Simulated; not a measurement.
# SiC (P6_3mc): Bi_C, q = +1, part 2 of 2

How does the lattice of SiC (P6_3mc) respond to Bi_C at charge +1, and which states lie at the filling edge? The model is a cell of 108 host atoms with 1 C taken out and 1 Bi put in.

Plane-wave PAW DFT, r2SCAN; relaxation and single points of a defect supercell at fixed charge in a uniform background.

So far: The structure; Relaxing the atoms, r2SCAN.

**3. Levels and charges at this geometry**

Level of this step: plane-wave PAW DFT, r2SCAN; single point of a charged defect supercell on the structure relaxed with r2SCAN; PAW set soft_1.

Defect states can disperse in a cell of this size, so the energy is taken again at a 2×2×2 shifted mesh, on the relaxed structure. This run also reports how far each state near the gap is spread.

The sampling is now a 2×2×2 shifted mesh.

The input, qp1.point/input.yaml:

```yaml
crystal:
  checkpoint: "../qp1.relax.run"
  host: checkpoint
total_charge: 1
basis:
  ecutwfc: 500
  xc_grid: 2
hamiltonian:
  xc: r2scan
  pseudopotentials: { kind: paw, paw: { folder: soft_1 } }
kpoints:
  mp_grid: { grid: [2, 2, 2], shift: [0.5, 0.5, 0.5] }
scf:
  occupations: { method: fermi_dirac, width: 0.01 }
  max_iter: 80
output:
  forces: true
  eigenvalues: true
  charged_corrections:
    epsilon: [7.09, 7.09, 7.35]
    static_epsilon: [10.43, 10.43, 10.95]
    defect_position: [0.555556, 0.444444, 0.541528]
  eigenstates: { localisation: true }
  populations: true
  band_densities: [{ bands: [v1, v1] }, { bands: [c1, c1] }]
  write_density: true
  write_potential: true
  volumetric_format: npy
checkpoint:
  read: "../qp1.relax.run"
  write: "../qp1.point.run"
  compress: false
  write_wavefunctions: false
  write_every: 100000
```

Launch:

```sh
$ dft run input.yaml --threads 8 --pin off --max-ram 15073MiB --backend cpu --events-out ev --progress --plain --runs-dir out
```

Numbers of over 12 decimals in the logs are rounded to 6 here.

Output:

```text
[...]
crystal.checkpoint: the structure is that of <dir>, a `relax` run, at its step 6: its result, under r2scan at a charge of 1 e; 108 atoms read, 0 with a starting moment; crystal.structure_sha256 for this input is
[...]
Crystal: 108 atoms, lattice volume = 1116.095 Å³
Basis set: ecut = 500 eV, 28399 PW (Γ), exchange–correlation on 144×144×240 points (8 copies of the dense FFT grid, shifted against one another)
Bands: 329, of which v1, the nominal top of the filled ones, is band 221 counted from 1 (220 counted from 0)
Symmetry: 1 space group operations
[...]
k-points: 4 of 8 (time reversal used)
[...]
SCF iter   6: F=-60295.090842 eV  HF=-60295.090842 eV  |F-HF|=1.43e-8  |Δ(HF+E_count)|=   5.66e-8  Δρ=2.68e-6  dr2=7.29e-8  dr2_τ=6.22e-9  ethr=2.26e-11  ⟨swp⟩=13.8  Hψ=10624  notcnv=0
SCF 1 converged in 6 iterations: F = -60295.090842 eV  dr2 = 7.29e-8
[...]
SCF converged after 6 iterations
Free energy (F): -60295.090842 eV
[...]
Internal energy: -60295.090842 eV  (E = F + TS)
E sigma→0 (E₀):  -60295.090842 eV
Fermi energy:    11.231731 eV
[...]
--- Forces (eV/Å), atoms counted from 1 ---
  atom   1  Si     0.03928213    -0.03018503     0.03789787
  atom   2  Si    -0.05280527     0.02009196     0.03278190
  [... 8 atoms left out ...]
  atom  11  C     -0.14287616    -0.16064208    -0.03154972
  [... 11 atoms left out ...]
  atom  23  C     -0.04561982     0.06171646    -0.04317989
  [... 23 atoms left out ...]
  atom  47  C      0.02665787     0.07865056    -0.03244787
  [... 3 atoms left out ...]
  atom  51  Si     0.06955976    -0.04614445     0.00959531
  [... 1 atom left out ...]
  atom  53  Si     0.05415401     0.16571857    -0.03334398
  [... 5 atoms left out ...]
  atom  59  Bi     0.00800861    -0.00322155     0.02677585
  [... 11 atoms left out ...]
  atom  71  C     -0.07081114     0.01417584    -0.05659823
  [... 17 atoms left out ...]
  atom  89  Si     0.04405851    -0.02323279     0.07716834
  [... 11 atoms left out ...]
  atom 101  Si    -0.11477799    -0.13269346    -0.03559970
  [... 5 atoms left out ...]
  atom 107  C      0.06074355     0.19894273    -0.03146053
  [... 1 atom left out ...]
  max |Σ_I F_I| component: 2.78e-2 eV/Å
[...]
F Makov-Payne    = n/a  (the rows are of the electrons' constant alone; dft place-levels tells what screens the charge)
[...]
--- Band table (eV) ---
[...]
[... further k-points left out ...]
--- Löwdin populations: 108 sites ---
  site symbol       q [e]
     0     Si      2.9250
     1     Si      2.9241
  [... 8 atoms left out ...]
    10      C      4.9715
  [... 11 atoms left out ...]
    22      C      4.9688
  [... 23 atoms left out ...]
    46      C      4.9686
  [... 3 atoms left out ...]
    50     Si      3.1358
  [... 1 atom left out ...]
    52     Si      3.1617
  [... 5 atoms left out ...]
    58     Bi     14.6675
  [... 11 atoms left out ...]
    70      C      4.9687
  [... 17 atoms left out ...]
    88     Si      3.1678
  [... 11 atoms left out ...]
   100     Si      3.1620
  [... 5 atoms left out ...]
   106      C      4.9714
  [... 1 atom left out ...]
  spilling = 0.010168 (of n_electrons = 442.000000)
--- Band densities, each state counted as filled ---
  window                                       electrons  max residual (eV)  cut levels
  bands: [v1, v1]                               2.000000             2.4e-9           0
  bands: [c1, c1]                               2.000000             4.0e-4           0
```

Wall time 95 s (8 threads of Arm Neoverse V2, shared host); peak memory 8.2 GiB; 12 min of CPU time.

In the SCF lines HF is the Harris–Foulkes energy and dr2 the Hartree energy of the density residual, in eV; the loop may stop once dr2 is under the threshold and the program's other checks hold. Hψ counts applications of the Hamiltonian.

Under r2SCAN at a 2×2×2 shifted mesh the largest force component on this structure is 0.20 eV/Å, so it isn't at rest in these settings.

From eigenstates.tsv, first k-point; energies on the run's zero. The participation number counts the atoms that a state is spread over, of 108; bands count from 0.

```tsv
spin	band	energy (eV)	occupation	participation	largest share on	share
both	215	9.151	2.00	66.4	C12	0.04
both	216	9.235	2.00	63.2	C43	0.04
both	217	9.341	2.00	69.9	C24	0.03
both	218	9.551	2.00	25.2	Bi59	0.14
both	219	9.823	2.00	19.3	Bi59	0.16
both	220	10.036	2.00	13.4	Bi59	0.19
both	221	12.206	0.00	54.7	Si51	0.05
both	222	12.582	0.00	99.6	Si88	0.02
both	223	12.761	0.00	71.2	Si64	0.03
both	224	12.883	0.00	97.6	Si75	0.02
both	225	13.061	0.00	94.6	Si75	0.02
```

Under r2SCAN at the first k-point of a 2×2×2 shifted mesh, the highest filled state is spread over 13 of 108 atoms, and the lowest empty one, 2.17 eV above it, is spread over 55 of 108 atoms.

Valence electrons by atom (Löwdin), nearest atoms first, with the excess over far atoms of the same element, which can also hold differences between inequivalent host sites (the log counts sites from 0):

```tsv
atom	distance from the centre (Å)	electrons	excess
Bi59	0.06	14.667	-
Si89	2.30	3.168	0.236
Si53	2.31	3.162	0.230
Si101	2.31	3.162	0.230
Si51	2.39	3.136	0.204
C11	3.14	4.971	-0.006
C107	3.14	4.971	-0.006
C23	3.14	4.969	-0.009
```

Smooth density of the highest filled band in the ac plane at fractional y = 0.444, through the centre, with atoms of Si and C and Bi within 0.45 Å of it.

Ten steps, logarithmic in the rise over the least value, from '_' (0.000 Å⁻³) to '@' (0.056 Å⁻³), each cell a mean:
```
____________________________________________________
____________________________________________________
____________________________________________________
____________________________________________________
____________________________________________________
____________............::..__..::::..____..________
..::....____........--====--..::======::......____..
........______......::--::::....::::--::....____....
..__........::--::..::======..::====--....::--..__..
==--==++++--++++==--++####**__--####**==::++**--==++
##++**%%@@%%@@@@**++%%@@%%@@@@@@%%@@%%**==%%@@%%@@@@
##**##%%@@##%%%%****%%@@%%######%%@@@@##++##%%##@@@@
++====++==::--==--==**####++..==######++--====::==++
........____........::--::..__..::----::......____..
..........____....::======::..::--====--....____....
::::::::::....::::::==++++==::--++++==::::::......::
::..::::..........__..----::..::----::............::
______....::::..__________________________..::::::..
________..::----..____..::--::--::..____..--==--::..
......::::--......____..::::::::::::..____....------
..____......____________..______....__________..::..
____________________________________________________
____________________________________________________
____________________________________________________
```
Columns run along a (9.2 Å), rows up along c (15.1 Å). Atoms in or near the plane, at fractional coordinates: Si at (0.22, 0.33), Si at (0.22, 0.67), C at (0.22, 0.21), C at (0.22, 0.54), Si at (0.56, 0.33), Si at (0.56, 0.70), C at (0.56, 0.21), Bi at (0.56, 0.55), Si at (0.89, 0.33), Si at (0.89, 0.67), C at (0.89, 0.21), C at (0.90, 0.54).

Smooth density of the lowest empty band in the ac plane at fractional y = 0.444, through the centre, with atoms of Si and C and Bi within 0.45 Å of it.

Values in units of 1e-2 Å⁻³, 13 rows by 16 columns, each cell a mean:
```
0.0 0.0 0.0 0.0 0.0 0.0 0.1 0.1 0.1 0.1 0.1 0.1 0.0 0.0 0.0 0.0
0.0 0.0 0.1 0.0 0.0 0.1 0.2 0.1 0.2 0.2 0.1 0.1 0.1 0.1 0.0 0.0
0.1 0.1 0.3 0.4 0.3 0.1 0.1 1.2 3.0 3.2 1.5 0.2 0.1 0.3 0.4 0.4
0.2 0.1 0.4 0.6 0.4 0.3 0.2 0.6 2.3 2.7 0.9 0.2 0.2 0.3 0.6 0.6
0.2 0.2 0.1 0.1 0.2 0.3 0.2 0.2 0.2 0.2 0.3 0.3 0.2 0.2 0.1 0.2
0.1 0.1 0.4 0.5 0.4 0.2 0.1 0.4 0.3 0.2 0.4 0.1 0.2 0.4 0.4 0.4
0.1 0.2 0.4 0.5 0.5 0.4 0.2 0.2 0.3 0.3 0.1 0.2 0.4 0.7 0.6 0.3
0.1 0.1 0.1 0.0 0.0 0.1 0.2 0.1 0.1 0.0 0.0 0.1 0.2 0.1 0.0 0.0
0.1 0.1 0.2 0.1 0.0 0.0 0.1 0.2 0.2 0.1 0.2 0.1 0.0 0.0 0.1 0.2
0.0 0.0 0.1 0.1 0.1 0.0 0.0 0.1 0.4 0.5 0.1 0.0 0.0 0.1 0.1 0.1
0.0 0.0 0.1 0.1 0.0 0.0 0.0 0.0 0.2 0.2 0.1 0.0 0.0 0.0 0.1 0.1
0.0 0.0 0.0 0.0 0.0 0.0 0.0 0.0 0.0 0.1 0.1 0.1 0.0 0.0 0.0 0.0
0.0 0.0 0.0 0.0 0.0 0.0 0.0 0.0 0.0 0.0 0.0 0.0 0.0 0.0 0.0 0.0
```
Columns run along a (9.2 Å), rows up along c (15.1 Å). Atoms in or near the plane, at fractional coordinates: Si at (0.22, 0.33), Si at (0.22, 0.67), C at (0.22, 0.21), C at (0.22, 0.54), Si at (0.56, 0.33), Si at (0.56, 0.70), C at (0.56, 0.21), Bi at (0.56, 0.55), Si at (0.89, 0.33), Si at (0.89, 0.67), C at (0.89, 0.21), C at (0.90, 0.54).

Electrostatic potential energy in the ac plane at fractional y = 0.444, through the centre, with atoms of Si and C and Bi within 0.45 Å of it. With pseudopotentials it is smooth inside the atoms' cores, unlike the true potential.

Ten even steps from '_' (-34 eV) to '@' (13 eV), each cell a mean:
```
%%##%%%%@@@@@@@@%%%%##%%@@@@@@@@@@%%%%%%%%@@@@@@@@@@
@@@@@@@@@@@@@@@@@@@@@@@@@@@@@@@@@@@@@@@@@@@@@@@@@@@@
@@%%%%@@@@@@@@@@@@%%%%%%@@@@@@@@@@@@%%%%@@@@@@@@@@@@
%%####%%@@@@@@@@%%####%%@@@@@@@@@@%%####%%@@@@@@@@@@
%%##%%%%@@@@@@@@@@%%%%%%@@@@@@@@@@%%%%%%%%@@@@@@@@@@
@@@@@@@@@@@@@@@@@@@@@@@@%%##**##%%@@@@@@@@@@@@@@@@@@
@@@@@@%%##++++##%%@@@@%%**::--::--##@@@@@@%%++++**%%
%%@@%%##::====::**%%@@%%++::==----##@@@@%%----++::==
%%@@@@##--------##@@@@@@%%**++**##@@@@@@%%++::----++
@@@@@@@@%%****%%@@@@@@%%**--::::++%%@@@@@@%%##**##%%
@@@@@@%%--____++@@@@@@##::________++%%@@@@##..__..##
######%%++::::**%%%%%%##==______::**%%%%%%%%--::--##
%%####%%@@@@@@@@%%%%%%@@%%##****%%@@%%%%%%@@@@@@@@@@
@@@@@@@@@@@@@@@@@@@@@@@@@@@@@@@@@@@@@@@@@@@@@@@@@@@@
@@@@@@@@##****##@@@@@@@@%%**++++%%@@@@@@@@%%****##%%
%%@@%%**::====--**%%@@%%++::++----##@@@@%%==::==::==
%%@@@@##--------##@@@@%%**::--::==%%@@@@%%==::==::++
@@@@@@@@%%****%%@@@@@@@@@@##****%%@@@@@@@@%%##**##%%
@@@@@@%%++____==%%@@@@@@%%::____**@@@@@@@@##..__::##
%%####%%++::::++%%######%%==::::##%%####%%##--..--##
%%####%%@@@@@@@@%%%%##%%@@@@@@@@@@%%####%%@@@@@@@@@@
@@@@@@@@@@@@@@@@@@@@@@@@@@@@@@@@@@@@@@@@@@@@@@@@@@@@
@@%%%%@@@@@@@@@@@@%%%%@@@@@@@@@@@@@@%%%%@@@@@@@@@@@@
%%####%%@@@@@@@@%%######%%@@@@@@@@%%####%%@@@@@@@@@@
```
Columns run along a (9.2 Å; values clipped at the 3rd and 97th percentile), rows up along c (15.1 Å). Atoms in or near the plane, at fractional coordinates: Si at (0.22, 0.33), Si at (0.22, 0.67), C at (0.22, 0.21), C at (0.22, 0.54), Si at (0.56, 0.33), Si at (0.56, 0.70), C at (0.56, 0.21), Bi at (0.56, 0.55), Si at (0.89, 0.33), Si at (0.89, 0.67), C at (0.89, 0.21), C at (0.90, 0.54).

From the caveats of place-levels on the r2SCAN run of this state at a 2×2×2 shifted mesh, each cut to its opening words:

- charge +1: it parts from the run at its places by a charge that spreads by about 2.6 Å along one vector (1.4 Å or more is wide), by its potential at epsilon [7.09, 7.09, [...]

**4. Outcome**

```json
{"charge": "+1", "total moment": "none, the run has no spin polarisation", "energy gained in the first finished relaxation of this state as set up": "22.15 eV, from the randomly displaced start", "largest displacement from the ideal sites": "0.50 Å", "neighbours of Bi59": "Si 2.33, Si 2.33, Si 2.33, Si 2.33, C 3.13, C 3.13, C 3.14, C 3.14, C 3.14, C 3.14, C 3.15, C 3.17, C 3.17 Å", "move of Bi59 off its site": "0.06 Å", "highest filled state at the first k-point": "spread over 13 of 108 atoms", "lowest empty state at the first k-point": "2.17 eV above it, spread over 55 of 108 atoms"}
```

At charge +1 the cell relaxes by 22.15 eV from its start (a figure that depends in part on that start) in its first finished relaxation; after the last one (r2SCAN) atoms stand up to 0.50 Å from the ideal sites; at the first k-point the highest filled state is spread over 13 of 108 atoms and the lowest empty one lies 2.17 eV above it. place-levels (r2SCAN) holds charge +1 at 0 μB, and puts (+1/0) at 2.21 eV above the valence top, with a gap of 2.37 eV. The energy fell by 22.154 eV from the randomly displaced start; against the sites as typed, Si51 ends farthest off, by 0.50 Å, once the mean shift is taken out. Against a neutral run at the same places, place-levels reads the difference in charge as wide (2.62 Å where it is widest against the cell, wide from 1.39 Å); the carrier so read can be that of either run. Limits: r2SCAN makes the gap too small and tends to spread out bound carriers; spin–orbit coupling, which can matter with heavy atoms, is left out; force components of up to 0.20 eV/Å remain in a run at the final settings.

[Logs are printed without paths, hosts, clocks, repeated set-up lines and the standing remarks that a program may print on its own settings, such as how far it seeks lower states.]

[Hosts, paths, dates, database ids (printed as entryN), source tags and the programs' standing remarks are cut or masked in the printed files.]

[A defect's name tells the site on which it was built; relaxed atoms can leave that site.]

[For some hosts the program warned that the k-mesh of the response run may be too coarse for force constants and the static dielectric constant; such warnings are not shown here.]
